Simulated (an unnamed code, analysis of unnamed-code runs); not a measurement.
## Bi_Se in monolayer Bi2TeSe2: energy, spin and levels

We look for the structure, spin, formation energy and gap states of neutral Bi_Se in monolayer Bi2TeSe2. Model: a cell of 45 host atoms with 1 Se taken out and 1 Bi put in.

Calculated with the unnamed code; plane-wave PAW DFT, PBE; supercells relaxed in a periodic cell with vacuum, the primitive cell and the final single points with the Coulomb interaction cut along the normal.

Report form: the programs' logs are mostly left out.

## (1) The structure

The cell holds 45 atoms: 19 Bi, 9 Te and 17 Se. Its edges and angles: a = 12.823 Å, b = 12.823 Å, c = 41.000 Å, α = 90.0°, β = 90.0°, γ = 120.0°. It derives from Bi2TeSe2 (Bi2TeSe2 monolayer (from R-3m)), repeated 3×3×1. Vacuum lies along c. Nearest the centre at fractional (0.444, 0.556, 0.411): Bi24 at 0.00 Å, Bi7 at 2.89 Å, Bi27 at 2.89 Å, Bi22 at 2.89 Å, Se29 at 4.27 Å, Se9 at 4.27 Å, Se44 at 4.27 Å, Se4 at 4.27 Å.

As a file:

```xyz
45
Lattice="12.8226 0.0000 0.0000 -6.4113 11.1047 0.0000 0.0000 0.0000 41.0000" Properties=species:S:1:pos:R:3
Bi    0.0000    2.4677   22.6429
Bi    2.1371    1.2339   18.3571
Te    4.2742    0.0000   20.5000
Se    0.0000    2.4677   16.8504
Se    2.1371    1.2339   24.1496
Bi   -2.1371    6.1693   22.6429
Bi    0.0000    4.9354   18.3571
Te    2.1371    3.7016   20.5000
Se   -2.1371    6.1693   16.8504
Se    0.0000    4.9354   24.1496
Bi   -4.2742    9.8708   22.6429
Bi   -2.1371    8.6370   18.3571
Te    0.0000    7.4031   20.5000
Se   -4.2742    9.8708   16.8504
Se   -2.1371    8.6370   24.1496
Bi    4.2742    2.4677   22.6429
Bi    6.4113    1.2339   18.3571
Te    8.5484    0.0000   20.5000
Se    4.2742    2.4677   16.8504
Se    6.4113    1.2339   24.1496
Bi    2.1371    6.1693   22.6429
Bi    4.2742    4.9354   18.3571
Te    6.4113    3.7016   20.5000
Bi    2.1371    6.1693   16.8504
Se    4.2742    4.9354   24.1496
Bi    0.0000    9.8708   22.6429
Bi    2.1371    8.6370   18.3571
Te    4.2742    7.4031   20.5000
Se    0.0000    9.8708   16.8504
Se    2.1371    8.6370   24.1496
Bi    8.5484    2.4677   22.6429
Bi   10.6855    1.2339   18.3571
Te   12.8226    0.0000   20.5000
Se    8.5484    2.4677   16.8504
Se   10.6855    1.2339   24.1496
Bi    6.4113    6.1693   22.6429
Bi    8.5484    4.9354   18.3571
Te   10.6855    3.7016   20.5000
Se    6.4113    6.1693   16.8504
Se    8.5484    4.9354   24.1496
Bi    4.2742    9.8708   22.6429
Bi    6.4113    8.6370   18.3571
Te    8.5484    7.4031   20.5000
Se    4.2742    9.8708   16.8504
Se    6.4113    8.6370   24.1496
```

The cell's shortest repeat is 12.8 Å.

## (2) The perfect sheet

One layer is cut from the bulk crystal and relaxed, atoms and in-plane cell, with the Coulomb interaction cut along the normal so that the layer doesn't feel its images.

cell/input.yaml

```yaml
crystal:
  lattice:
    - [4.183, 0.0, 0.0]
    - [-2.0915, 3.622584, 0.0]
    - [0.0, 0.0, 31.093888]
  atoms:
    - { symbol: Bi, position: [0.3333333, 0.6666667, 0.5606531] }
    - { symbol: Bi, position: [0.6666667, 0.3333333, 0.4393469] }
    - { symbol: Te, position: [1.0, 0.0, 0.5] }
    - { symbol: Se, position: [0.3333333, 0.6666667, 0.3859279] }
    - { symbol: Se, position: [0.6666667, 0.3333333, 0.6140721] }
  periodic: [true, true, false]
basis:
  ecutwfc: 420
  xc_grid: 2
hamiltonian:
  xc: pbe
kpoints:
  mp_grid: { grid: [9, 9, 1] }
scf:
  occupations: { method: fermi_dirac, width: 0.02 }
  max_iter: 80
relax:
  f_tol: 0.005
  max_steps: 60
  cell: {}
output:
  forces: true
checkpoint:
  write: "../cell.run"
  compress: false
  write_wavefunctions: false
  write_every: 100000
```

Command:

```sh
$ dft run input.yaml --threads 4 --pin off --max-ram 10362MiB --backend cpu --events-out ev --progress --plain --runs-dir out
```

Elapsed: 32 s, on 4 threads of Arm Neoverse V1, shared host; peak memory 1.2 GiB.

The in-plane vectors went from 4.183 and 4.183 Å, as in the bulk, to 4.274 and 4.274 Å; the layer is 7.30 Å thick between its outer atoms.

## (3) Does the sheet stay flat and symmetric?

The defect-free supercell is relaxed from atoms displaced by 0.08 Å at random. A buckling or a charge-density wave of the sheet itself would otherwise be counted to the defect.

pristine.relax/input.yaml

```yaml
crystal:
  lattice:
    - [12.822555662, 0.0, 0.0]
    - [-6.411277831, 11.1046589447, 0.0]
    - [0.0, 0.0, 19.0]
  atoms:
    - { symbol: Bi, position: [0.1111111111, 0.2222222222, 0.612784718] }
    - { symbol: Bi, position: [0.2222222222, 0.1111111111, 0.387215282] }
    - { symbol: Te, position: [0.3333333333, 0.0, 0.5] }
    - { symbol: Se, position: [0.1111111111, 0.2222222222, 0.3079132604] }
[... 35 atom lines left out ...]
    - { symbol: Se, position: [0.8888888889, 0.4444444444, 0.6920867396] }
    - { symbol: Bi, position: [0.7777777778, 0.8888888889, 0.612784718] }
    - { symbol: Bi, position: [0.8888888889, 0.7777777778, 0.387215282] }
    - { symbol: Te, position: [1.0, 0.6666666667, 0.5] }
    - { symbol: Se, position: [0.7777777778, 0.8888888889, 0.3079132604] }
    - { symbol: Se, position: [0.8888888889, 0.7777777778, 0.6920867396] }
basis:
  ecutwfc: 420
  xc_grid: 2
hamiltonian:
  xc: pbe
kpoints:
  mp_grid: { grid: [1, 1, 1] }
scf:
  occupations: { method: fermi_dirac, width: 0.01 }
  max_iter: 80
output:
  forces: true
relax:
  f_tol: 0.015
  max_steps: 100
  random_displacement: { amplitude: 0.08, seed: 6756 }
```

Wall time 1.9 min (4 threads); peak memory 3.4 GiB.

At the zone centre alone the symmetric supercell lies within 2 meV an atom of the primitive cell's dense mesh.

It ends 0.054 eV below the symmetric cell. The symmetric sheet was kept as the host all the same, so this gain is counted to the defect and the formation energies may be low by as much.

## (4) Band edges against the vacuum level

With the interaction cut along the normal, the potential far from the sheet is the zero of energy, so band edges and defect states of different cells share one scale, as long as a cell has no dipole along the normal.

host/input.yaml

```yaml
crystal:
  lattice:
    - [4.2741852207, 0.0, 0.0]
    - [-2.1370926103, 3.7015529816, 0.0]
    - [0.0, 0.0, 41.0]
  atoms:
    - { symbol: Bi, position: [0.3333333333, 0.6666666667, 0.5522660888] }
    - { symbol: Bi, position: [0.6666666667, 0.3333333333, 0.4477339112] }
    - { symbol: Te, position: [1.0, 0.0, 0.5] }
    - { symbol: Se, position: [0.3333333333, 0.6666666667, 0.4109841938] }
    - { symbol: Se, position: [0.6666666667, 0.3333333333, 0.5890158062] }
  periodic: [true, true, false]
basis:
  ecutwfc: 420
  xc_grid: 2
hamiltonian:
  xc: pbe
kpoints:
  mp_grid: { grid: [3, 3, 1] }
  band_path: { path: [VBM, CBM], npoints: 1 }
scf:
  occupations: { method: fixed }
  max_iter: 80
output:
  forces: true
  eigenvalues: true
  write_potential: true
  volumetric_format: npy
```

It took 14 s on 4 threads; peak memory 0.97 GiB; 51 s of CPU time.

The band edges were searched for over the zone, on the density of this mesh. The valence top lies 5.96 eV and the conduction bottom 4.87 eV below the vacuum level: a gap of 1.08 eV.

## (5) Relaxing the neutral defect

Atoms start from random displacements, so no symmetry is imposed. The relaxation runs in a plain periodic cell, 21 Å high against 41 Å with the cut-off, with 14 Å between the perfect sheet and its image; that is cheaper, but a defect with a dipole feels the field of its images there. The electron count is odd, and the moment is held at 1 μB.

q0_M1.relax/input.yaml

```yaml
crystal:
  lattice:
    - [12.82255566, 0.0, 0.0]
    - [-6.41127783, 11.10465894, 0.0]
    - [0.0, 0.0, 21.0]
  atoms:
    - { symbol: Bi, position: [0.11111111, 0.22222222, 0.60204332] }
    - { symbol: Bi, position: [0.22222222, 0.11111111, 0.39795668] }
    - { symbol: Te, position: [0.33333333, 0.0, 0.5] }
    - { symbol: Se, position: [0.11111111, 0.22222222, 0.32620724] }
    - { symbol: Se, position: [0.22222222, 0.11111111, 0.67379276] }
    - { symbol: Bi, position: [0.11111111, 0.55555556, 0.60204332] }
    - { symbol: Bi, position: [0.22222222, 0.44444444, 0.39795668] }
    - { symbol: Te, position: [0.33333333, 0.33333333, 0.5] }
[... 33 atom lines left out ...]
    - { symbol: Bi, position: [0.88888889, 0.77777778, 0.39795668] }
    - { symbol: Te, position: [1.0, 0.66666667, 0.5] }
    - { symbol: Se, position: [0.77777778, 0.88888889, 0.32620724] }
    - { symbol: Se, position: [0.88888889, 0.77777778, 0.67379276] }
basis:
  ecutwfc: 420
  xc_grid: 2
hamiltonian:
  xc: pbe
kpoints:
  mp_grid: { grid: [1, 1, 1] }
magnetization:
  spin_polarized: true
  initial_magnetization: 1
  spin_locking: { lock_magnetization: hard }
scf:
  occupations: { method: fixed }
  max_iter: 80
output:
  forces: true
relax:
  f_tol: 0.02
  max_steps: 80
  random_displacement: { amplitude: 0.08, seed: 6706 }
```

The job ended after 10 min (4 threads; peak memory 6.1 GiB; 41 min of CPU time).

In the next tables energies count from the displaced start, and moves from the positions in the input.

Relaxation path:

| step | energy less that of the first step (eV) | largest force component (eV/Å) |
| --- | --- | --- |
| 1 | 0.0000 | 2.1112 |
| 2 | -0.7088 | 0.3510 |
| 3 | -0.9272 | 0.1641 |
| 4 | -0.9731 | 0.1454 |
| 5 | -0.9902 | 0.1077 |
| 6 | -0.9979 | 0.0347 |
| 7 | -0.9997 | 0.0160 |

The atoms that moved most (Å, from the sites as typed, ahead of the random displacement, the mean shift of all atoms taken out):

```
atom      dx      dy      dz  length
Bi24  -0.020  -0.016  -0.401   0.402
Bi31  -0.025  -0.053   0.116   0.130
Te23   0.125   0.016   0.023   0.128
Te18   0.014   0.089   0.086   0.125
 Bi7  -0.013  -0.067   0.076   0.103
Te38  -0.096   0.014  -0.005   0.097
 Se5   0.005   0.055  -0.066   0.086
Se35   0.078  -0.027  -0.003   0.082
```

The atoms nearest to the centre after the run:

| atom | distance (Å) |
| --- | --- |
| Bi24 | 0.402 |
| Bi27 | 2.852 |
| Bi22 | 2.898 |
| Bi7 | 2.970 |
| Se39 | 4.218 |
| Se9 | 4.219 |
| Se44 | 4.274 |
| Se4 | 4.286 |
| Se19 | 4.293 |
| Se29 | 4.293 |

With the common shift of the atoms taken out, the largest displacement is 0.40 Å, and the sheet with its defect is 0.41 Å thicker than the perfect one.

## (6) Energies and states on the vacuum scale

Single points with the cut-off give energies without the images along the normal, and levels against the vacuum; the images in the plane remain.

The cell differs from the one that the last finished run ended in (c 21.000 → 41.000 Å).

q0_M1.point.pbe/input.yaml

```yaml
crystal:
  lattice:
    - [12.82255566, 0.0, 0.0]
    - [-6.41127783, 11.10465894, 0.0]
    - [0.0, 0.0, 41.0]
  atoms:
    - { symbol: Bi, position: [0.10966572, 0.22295041, 0.55193589] }
    - { symbol: Bi, position: [0.22103305, 0.10848978, 0.44819104] }
[... 4 atom lines left out ...]
    - { symbol: Bi, position: [0.21818712, 0.43890736, 0.44960704] }
[... 1 atom line left out ...]
    - { symbol: Se, position: [0.11557309, 0.55589765, 0.41227544] }
[... 12 atom lines left out ...]
    - { symbol: Bi, position: [0.55057733, 0.4409058, 0.44864921] }
[... 1 atom line left out ...]
    - { symbol: Bi, position: [0.44216127, 0.55457806, 0.40120166] }
[... 2 atom lines left out ...]
    - { symbol: Bi, position: [0.55309551, 0.77479218, 0.44723707] }
[... 11 atom lines left out ...]
    - { symbol: Se, position: [0.77391378, 0.55668929, 0.41197278] }
[... 5 atom lines left out ...]
    - { symbol: Se, position: [0.89298813, 0.78099185, 0.58793553] }
  periodic: [true, true, false]
basis:
  ecutwfc: 420
  xc_grid: 2
hamiltonian:
  xc: pbe
kpoints:
  mp_grid: { grid: [1, 1, 1] }
magnetization:
  spin_polarized: true
  initial_magnetization: 1
  spin_locking: { lock_magnetization: hard }
scf:
  occupations: { method: fixed }
  max_iter: 80
output:
  forces: true
  eigenvalues: true
  eigenstates: { localisation: true }
  populations: true
checkpoint:
  write: "../q0_M1.point.pbe.run"
  compress: false
  write_wavefunctions: false
  write_every: 100000
```

Elapsed: 6.1 min, on 4 threads; peak memory 8.1 GiB.

With the cut-off the largest force on the relaxed structure is 0.024 eV/Å, so the structure stays at rest.

States next to the filling edge at the first k-point, on the run's own zero (eigenstates.tsv). The participation number counts the atoms that a state is spread over, of 45; bands count from 0.

| spin | band | energy (eV) | occupation | participation | largest share on | share |
| --- | --- | --- | --- | --- | --- | --- |
| down | 344 | -6.145 | 1.00 | 16.0 | Te28 | 0.17 |
| down | 345 | -6.132 | 1.00 | 19.4 | Te18 | 0.15 |
| down | 346 | -6.017 | 1.00 | 15.0 | Te13 | 0.15 |
| down | 347 | -5.997 | 1.00 | 16.7 | Te28 | 0.15 |
| down | 348 | -5.880 | 1.00 | 10.7 | Bi24 | 0.26 |
| down | 349 | -5.751 | 1.00 | 8.9 | Bi24 | 0.25 |
| down | 350 | -5.556 | 0.00 | 6.9 | Bi24 | 0.31 |
| down | 351 | -4.770 | 0.00 | 34.2 | Bi21 | 0.05 |
| down | 352 | -4.279 | 0.00 | 29.0 | Bi37 | 0.07 |
| down | 353 | -4.266 | 0.00 | 29.6 | Bi11 | 0.08 |
| down | 354 | -4.237 | 0.00 | 30.1 | Bi6 | 0.06 |
| up | 345 | -6.148 | 1.00 | 17.3 | Te28 | 0.14 |
| up | 346 | -6.036 | 1.00 | 14.2 | Te13 | 0.15 |
| up | 347 | -6.006 | 1.00 | 16.6 | Te28 | 0.15 |
| up | 348 | -5.945 | 1.00 | 11.5 | Bi24 | 0.25 |
| up | 349 | -5.858 | 1.00 | 7.6 | Bi24 | 0.29 |
| up | 350 | -5.817 | 1.00 | 8.6 | Bi24 | 0.24 |
| up | 351 | -4.774 | 0.00 | 34.3 | Bi21 | 0.05 |
| up | 352 | -4.285 | 0.00 | 29.0 | Bi37 | 0.07 |
| up | 353 | -4.270 | 0.00 | 29.6 | Bi11 | 0.09 |
| up | 354 | -4.248 | 0.00 | 30.7 | Bi17 | 0.05 |
| up | 355 | -4.236 | 0.00 | 29.5 | Bi16 | 0.06 |

Under PBE at the zone centre alone, the highest filled state is spin down, spread over 9 of 45 atoms, and the lowest empty one, 0.19 eV above it, is spin down, spread over 7 of 45 atoms.

Löwdin populations of the atoms near the centre, and their excess over far atoms of the same element, which can also hold differences between inequivalent host sites (the log counts sites from 0):

```csv
atom,distance from the centre (Å),electrons,excess
Bi24,0.40,14.963,0.558
Bi27,2.85,14.559,0.154
Bi22,2.90,14.546,0.140
Bi7,2.97,14.529,0.124
Se39,4.22,16.356,0.019
Se9,4.22,16.356,0.019
Se44,4.27,16.341,0.003
Se4,4.29,16.344,0.006
```

The largest moments in the atoms' spheres: Bi24 0.21, Te38 0.13, Te23 0.09, Se5 0.03, Bi7 0.02, Te18 0.01 μB.

Formation energy from total energies, with Se (trigonal (grey) selenium) and Bi (A7 rhombohedral) as references:

```
total moment (μB)  formation energy (eV)
                1                   1.59
```

Levels in the gap that spread over about a quarter of the atoms at most (wider ones, and those within about 0.1 eV of an edge, are left out):

```
spin  occupation  above the perfect sheet's valence top (eV)  atoms it spreads over
down        1.00                                        0.20                    8.9
down        0.00                                        0.40                    6.9
  up        1.00                                        0.14                    8.6
```

## (7) Outcome

| Item | Value |
| --- | --- |
| valence top of the perfect sheet below vacuum | 5.96 eV |
| gap of the perfect sheet (PBE) | 1.08 eV |
| largest displacement, common shift taken out | 0.40 Å |
| atoms nearest to the centre | Bi 0.40, Bi 2.85, Bi 2.90, Bi 2.97, Se 4.22, Se 4.22, Se 4.27 Å |
| formation energy, elements as references (PBE) | 1.59 eV |
| moment of the lowest state among those obtained | 1 μB |
| levels over 0.1 eV inside the gap, on about a quarter of the atoms or fewer | 3 |

**Reading.** Under PBE the neutral defect costs 1.59 eV against the perfect sheet and the elements' reference phases, with the moment held at 1 μB, the only one obtained. 3 localised Kohn–Sham levels lie inside the gap, counting those on about a quarter of the atoms or fewer and clear of the band edges; the highest filled one is 0.20 eV above the valence top; the lowest empty one is 0.68 eV below the conduction bottom. Keep in mind: the images lie 12.8 Å apart in the plane; semilocal functionals make the gap too small and spread bound carriers; Kohn–Sham levels are not transition levels, and excitons, strong in sheets, are left out; spin–orbit coupling, which matters for the heavy atoms here, is left out; a free-standing sheet, no substrate.

[Logs are printed without paths, hosts, clocks, repeated set-up lines and the standing remarks that a program may print on its own settings, such as how far it seeks lower states.]

[Hosts, paths, dates, database ids (printed as entryN), source tags and the programs' standing remarks are cut or masked in the printed files.]

[Maps of the electrostatic potential energy from the unnamed code leave out the sawtooth potential of an applied field or a dipole correction, so their vacuum need not be flat.]
